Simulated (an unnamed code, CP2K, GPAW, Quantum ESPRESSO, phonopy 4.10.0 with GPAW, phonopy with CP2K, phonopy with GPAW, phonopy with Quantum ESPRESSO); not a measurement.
# P: vibrational entropy S against temperature, fitted and tested on a withheld row

System: P, 2 P in the cell, space group R-3m. Cell as run: a = 3.531, b = 3.531, c = 3.531 Å, angles 58.1, 58.1, 58.1°, 2 atoms.

Method: DFT LDA, scalar-relativistic, plane waves, GPAW PAW setups (phonopy 4.10.0 with GPAW 26.7.0). Settings shared by all rows: cutoff 500 eV, smearing width 0.1 eV, 7×7×7 k-mesh, own relaxed cell on, 2×2×2 supercell, displacement 0.02 Å, n displaced cells 2. These are harmonic frequencies at zero temperature: anharmonic shifts and linewidths and thermal expansion are left out. The q mesh stands for a supercell only 7.1 Å across, so branches between the solved wavevectors are rough. The structure comes from a database and need not be the phase that is stable at ambient conditions.

Harmonic thermodynamic functions per atom, summed by phonopy over a mesh off the zone centre; melting is ignored.

Results; the value marked ? is withheld:

```tsv
temperature (K)	vibrational entropy S (J/mol-atom/K)
0	0.00
50	0.58
100	4.21
200	14.15
300	22.41
400	28.88
500	34.11
600	38.47
700	?
800	45.46
900	48.35
1000	50.94
```

Choose a law, fit it, and give the withheld vibrational entropy S (temperature = 700 K).

**Law.** At high temperature the harmonic entropy is S = 3R [ln(T/θ₀) + 1] + b/T², with kθ₀ the geometric mean of ħω, so S − 3R ln T is a straight line in 1/T² (3R = 24.943 J/(mol K), T in K). Only rows from 300 K up are used. In symbols, S − 3R ln T = c0 + c1 (10⁴/T²), with vibrational entropy S in J/mol-atom/K.

**Fit.** Least squares on 7 rows: the means are 0.0399084 for 10⁴/T² and -120.913 for S − 3R ln T; the sums about the means are Sxx = 0.00797109 and Sxy = 0.118468. So c1 = Sxy/Sxx = 14.8622 and c0 = -120.913 − c1 × 0.0399084 = -121.506.

```tsv
temperature (K)	10⁴/T²	S − 3R ln T	computed	fit	computed − fit
300	0.11111	-119.8617	22.41	22.417	-0.007
400	0.0625	-120.5675	28.88	28.870	0.010
500	0.04	-120.9035	34.11	34.102	0.008
600	0.027778	-121.0912	38.47	38.468	0.002
800	0.015625	-121.2769	45.46	45.463	-0.003
900	0.012346	-121.3249	48.35	48.352	-0.002
1000	0.01	-121.3629	50.94	50.946	-0.006
```

The intercept is 3R (1 − ln θ₀), so θ₀ = exp(1 − c0/3R) = 355 K, or 247 cm⁻¹.

**Prediction.** At temperature = 700 K, 10⁴/T² = 0.020408, the fit gives S − 3R ln T = -121.2027, so the law predicts 42.204 J/mol-atom/K. The computed value is 42.20 J/mol-atom/K, within one unit of its last digit of the prediction. The row lies between fitted rows, so this is an interpolation.

Run time: 14 min on 4 MPI ranks of Arm Neoverse V1, shared host (GPAW, forces on displaced supercells, LDA, P, 2 atoms in the unit cell, k-mesh 7×7×7, supercell 2×2×2).

[Host names and launcher messages were left out of these logs when they were recorded.]

[Logs are printed without paths, hosts, clocks, repeated set-up lines and the standing remarks that a program may print on its own settings, such as how far it seeks lower states.]

[Hosts, paths, dates, database ids (printed as entryN), source tags and the programs' standing remarks are cut or masked in the printed files.]

[This study's Quantum ESPRESSO runs used version 7.5.]
